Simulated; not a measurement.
**EuMg: which magnetic order is lowest**

Aim: find out whether EuMg carries moments, and which collinear order costs least.

Program: an electronic-structure code. Level of theory: PBEsol with U = 6 eV on Eu f; plane-wave spin-polarised DFT, collinear, default PAW files, self-consistent single point. Results are calculated unless marked as measured.

Report form: the programs' logs are mostly left out.

In doubt: couplings from runs with rigid moments are approximate, which bears on exchange couplings and what follows from them.

### 1. The starting structure

The structure is orthorhombic, space group Pmma (No. 51). The conventional cell has a = 5.851 Å, b = 4.105 Å, c = 5.853 Å, α = 90.00°, β = 90.00°, γ = 90.00°. Nearest to Eu lie 8 Mg at 3.55 to 3.60 Å. Mg has 8 Eu at 3.55 to 3.60 Å nearest. Farther neighbours are not listed.

### 2. Order 1, typed as ferro ++

The first start has every moment pointing the same way.

input.yaml reads:

```yaml
crystal:
  lattice:
    - [5.850505, 0.0, 0.0]
    - [0.0, 4.105278, 0.0]
    - [0.0, 0.0, 5.853265]
  atoms:
    - { symbol: Eu, position: [0.75, 0.0, 0.26791], spin: 7.0 }
    - { symbol: Eu, position: [0.25, 0.0, 0.73209], spin: 7.0 }
    - { symbol: Mg, position: [0.75, 0.5, 0.77389] }
    - { symbol: Mg, position: [0.25, 0.5, 0.22611] }
magnetization:
  spin_polarized: true
kpoints:
  mp_grid: { grid: [6, 8, 6] }
hamiltonian:
  xc: pbesol
  hubbard: { sites: [{ species: Eu, l: f, u_eff: 6.0 }] }
scf:
  occupations: { method: fermi_dirac, width: 0.15 }
checkpoint:
  write: ground.run
  compress: false
  write_wavefunctions: false
  write_every: 100000
```

Run with:

```
$ dft run input.yaml --threads 2 --pin off --max-ram 5120MiB --backend cpu --events-out ev --progress --plain --runs-dir out
```

Elapsed: 59 s, on 2 threads of Arm Neoverse V2, shared host; peak memory 0.94 GiB; 1.8 min of CPU time.

Site moment by atom:

```
atom  site moment (μB)
 Eu1              7.04
 Eu2              7.04
 Mg3              0.07
 Mg4              0.07
```

The run ends ferromagnetic, with moments up to 7.04 μB.

### 3. Run 2 (antiferro q=(0,1/2,1/2) +−−+)

Wavevectors q are in fractions of the reciprocal vectors of the first cell as typed.

Now an order with opposed moments, at the same cutoff and smearing.

This order needs a doubled cell of 8 atoms.

input.yaml, the sections that differ from step 2:

```yaml
crystal:
  lattice:
    - [5.850505, 0.0, 0.0]
    - [0.0, 8.210556, 0.0]
    - [0.0, 4.105278, 5.853265]
  atoms:
    - { symbol: Eu, position: [0.75, 0.866045, 0.26791], spin: 7.0 }
    - { symbol: Eu, position: [0.75, 0.366045, 0.26791], spin: -7.0 }
    - { symbol: Eu, position: [0.25, 0.633955, 0.73209], spin: -7.0 }
    - { symbol: Eu, position: [0.25, 0.133955, 0.73209], spin: 7.0 }
    - { symbol: Mg, position: [0.75, 0.863055, 0.77389] }
    - { symbol: Mg, position: [0.75, 0.363055, 0.77389] }
    - { symbol: Mg, position: [0.25, 0.136945, 0.22611] }
    - { symbol: Mg, position: [0.25, 0.636945, 0.22611] }
kpoints:
  mp_grid: { grid: [6, 6, 6] }
output:
  write_density: true
  write_potential: true
  elf: true
  volumetric_format: npy
# magnetization, hamiltonian, scf, checkpoint: as in step 2
```

The job ended after 3.1 min (2 threads; peak memory 2 GiB).

Site moment by atom:

```
atom  site moment (μB)
 Eu1              7.02
 Eu2             -7.02
 Eu3             -7.02
 Eu4              7.02
 Mg5              0.00
 Mg6              0.00
 Mg7              0.00
 Mg8              0.00
```

The run ends antiferromagnetic, with moments up to 7.02 μB, 2.37 meV an atom above the first run in free energy.

### 4. Start 3: antiferro +−

The density is converged from the given moments; the state reached depends on that start.

input.yaml, the sections that differ from step 3:

```yaml
crystal:
  lattice:
    - [5.850505, 0.0, 0.0]
    - [0.0, 4.105278, 0.0]
    - [0.0, 0.0, 5.853265]
  atoms:
    - { symbol: Eu, position: [0.75, 0.0, 0.26791], spin: 7.0 }
    - { symbol: Eu, position: [0.25, 0.0, 0.73209], spin: -7.0 }
    - { symbol: Mg, position: [0.75, 0.5, 0.77389] }
    - { symbol: Mg, position: [0.25, 0.5, 0.22611] }
kpoints:
  mp_grid: { grid: [6, 8, 6] }
# magnetization, hamiltonian, scf, checkpoint: as in step 3
# output: removed
```

Run time: 82 s. Hardware: 2 threads; peak memory 1 GiB.

Site moment by atom:

```
atom  site moment (μB)
 Eu1              7.05
 Eu2             -7.05
 Mg3              0.00
 Mg4              0.00
```

The run ends antiferromagnetic, with moments up to 7.05 μB, 4.09 meV an atom below the first run in free energy.

### 5. Start 4: antiferro q=(0,0,1/2) +−−+

A self-consistent run from these starting moments shows which magnetic state they lead to.

The cell is doubled to 8 atoms to hold this order.

input.yaml, the sections that differ from step 4:

```yaml
crystal:
  lattice:
    - [5.850505, 0.0, 0.0]
    - [0.0, 4.105278, 0.0]
    - [0.0, 0.0, 11.70653]
  atoms:
    - { symbol: Eu, position: [0.75, 0.0, 0.133955], spin: 7.0 }
    - { symbol: Eu, position: [0.75, 0.0, 0.633955], spin: -7.0 }
    - { symbol: Eu, position: [0.25, 0.0, 0.366045], spin: -7.0 }
    - { symbol: Eu, position: [0.25, 0.0, 0.866045], spin: 7.0 }
    - { symbol: Mg, position: [0.75, 0.5, 0.386945] }
    - { symbol: Mg, position: [0.75, 0.5, 0.886945] }
    - { symbol: Mg, position: [0.25, 0.5, 0.113055] }
    - { symbol: Mg, position: [0.25, 0.5, 0.613055] }
kpoints:
  mp_grid: { grid: [6, 8, 3] }
# magnetization, hamiltonian, scf, checkpoint: as in step 4
```

It took 2.3 min on 2 threads; peak memory 1.7 GiB.

The run ends antiferromagnetic, with moments up to 7.03 μB, 1.43 meV an atom above the first run in free energy.

### 6. The states side by side

Lowest of the starts tried; no proof of the ground state. Ranking, by row:

```
                 typed order        final state  order kept  energy over the lowest (meV an atom)  energy (meV a magnetic atom)  largest moment (μB)  net moment (μB a cell)  atoms
                antiferro +-  antiferromagnetic         yes                                     0                             0                7.048                       0      4
                    ferro ++      ferromagnetic         yes                                 4.086                         8.172                7.039                   14.81      4
  antiferro q=(0,0,1/2) +--+  antiferromagnetic         yes                                 5.518                         11.04                7.025                       0      8
antiferro q=(0,1/2,1/2) +--+  antiferromagnetic         yes                                 6.457                         12.91                7.015                       0      8
```

### 7. Against a Heisenberg model

Couplings from a run on the lowest state (rigid moments), the nearest shells, then any above a tenth of the largest J:

```
 pair  distance (Å)  mean J (meV)  range within the shell (meV)
Eu–Eu          3.99       -0.0107                             0
Eu–Eu          4.11          2.30                             0
Eu–Eu          4.29        -0.541                             0
Eu–Eu          5.73        -0.381                             0
Eu–Eu          5.85       -0.0885                         0.015
Eu–Eu          5.94        -0.265                             0
Eu–Eu          7.15         0.388                         0.013
Eu–Eu          8.21        0.0962                             0
```

With E = −Σ J e·e over ordered pairs, summed pair by pair out to 11.66 Å, the orders cost (meV a magnetic atom):

```
                 typed order  self-consistent  from the couplings
                antiferro +-              0.0                 0.0
                    ferro ++              8.2                 8.9
  antiferro q=(0,0,1/2) +--+             11.0                 8.5
antiferro q=(0,1/2,1/2) +--+             12.9                18.7
```

### 8. Summary of results

| Property | Result |
| --- | --- |
| lowest state found | antiferromagnetic (typed antiferro +−) |
| largest site moment in that state | 7.05 μB |
| net moment a cell in that state | 0 μB |
| next state | ferromagnetic, 8.17 meV a magnetic atom higher |

In words: Of the runs that finished, the antiferromagnetic state from the start «antiferro +−» lies lowest, with moments up to 7.05 μB, 8.2 meV a magnetic atom below the next, a ferromagnetic state. The moments on Eu change by no more than 1 % between the orders, so they keep their size. The couplings rank the orders otherwise than the self-consistent runs; why was not tested. These are free energies at a smearing of 0.15 eV; extrapolated to zero width the step to the next state is 11.9 meV a magnetic atom.

Caveats: The k meshes of the cells are not all equivalent, which blurs small differences. Only free energies at a smearing of 0.15 eV are compared; with states at the Fermi level the differences shift at zero width. Only 4 distinct collinear end states were compared; further patterns, canted and longer-period orders are not in the ranking. The cell is a computed entry of a database, at its computed volume; whether it is the phase that this substance takes at low temperature was not checked, so the results belong to this structure alone. The 4f shell is half filled, so it carries no orbital moment to first order.

[Logs and program files are shortened in this print: banners, set-up blocks, solver, clock and traceback lines can be left out without a mark of their own.]

[Logs are printed without paths, hosts, clocks, repeated set-up lines and the standing remarks that a program may print on its own settings, such as how far it seeks lower states.]

[Hosts, paths, dates, database ids (printed as entryN), source tags and the programs' standing remarks are cut or masked in the printed files.]

[Where a cell is said to come from a database of computed structures, the database is the Materials Project.]
